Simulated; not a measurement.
## C (Fd-3m): least direct gap against volume

The cell of C (Fd-3m) is scaled evenly and the response computed anew at each volume, on one mesh.

The structure is cubic, space group Fd-3m (No. 227). Conventional cell: a = 3.567 Å, b = 3.567 Å, c = 3.567 Å, α = 90.00°, β = 90.00°, γ = 90.00°. C on site a is surrounded by 4 C at 1.54 Å.

Method: PBE, independent particles, k-mesh 12×12×12 with interpolation inside its cells, Gaussian parameter 0.1 eV.

Launch of the response step: `dft run input.yaml --threads 4 --pin off --max-ram 8192MiB --backend cpu --events-out ev --progress --plain --runs-dir out`. The series took 26 s in all, on 4 threads of Intel(R) Xeon(R) Processor @ 2.50GHz (Skylake/Cascade Lake), with other jobs on the host.

```tsv
V/V₀	V (Å³, primitive cell)	least direct gap (eV)
0.94	10.66	5.767
0.96	10.89	5.708
0.98	11.12	?
1.00	11.34	5.594
1.02	11.57	5.539
1.04	11.80	5.490
1.06	12.02	5.438
```

For small changes the quantity should be close to linear in ln V.

Working, on the rows shown:

| x = ln(V/V₀) | y = least direct gap |
| --- | --- |
| -0.0618754 | 5.767 |
| -0.040822 | 5.708 |
| 0 | 5.594 |
| 0.0198026 | 5.539 |
| 0.0392207 | 5.49 |
| 0.0582689 | 5.438 |

Means: x̄ = 0.0024325, ȳ = 5.5893. Σ(x − x̄)(y − ȳ) = -0.02955, Σ(x − x̄)² = 0.01079. Slope = -0.02955 / 0.01079 = -2.74; intercept = ȳ − slope · x̄ = 5.596. The line misses the rows shown by at most 0.0027 eV.

Question: What does the fit predict for the withheld row, and how well does it do?

Answer: At x = -0.020203 the line gives y = 5.6513 eV. The run gave 5.650 eV, so the interpolation is off by 0.0013 eV, 0.4 % of the range in the table.

Between the rows on either side of x = 0 the slope is (5.539 − 5.65) / (0.019803 − (-0.020203)) = -2.775. That is a volume deformation potential of -2.8 eV: the least direct gap on this mesh widens by 28 meV for each per cent of compression. PBE gaps are as a rule too small.

[Logs are printed without paths, hosts, clocks, repeated set-up lines and the standing remarks that a program may print on its own settings, such as how far it seeks lower states.]
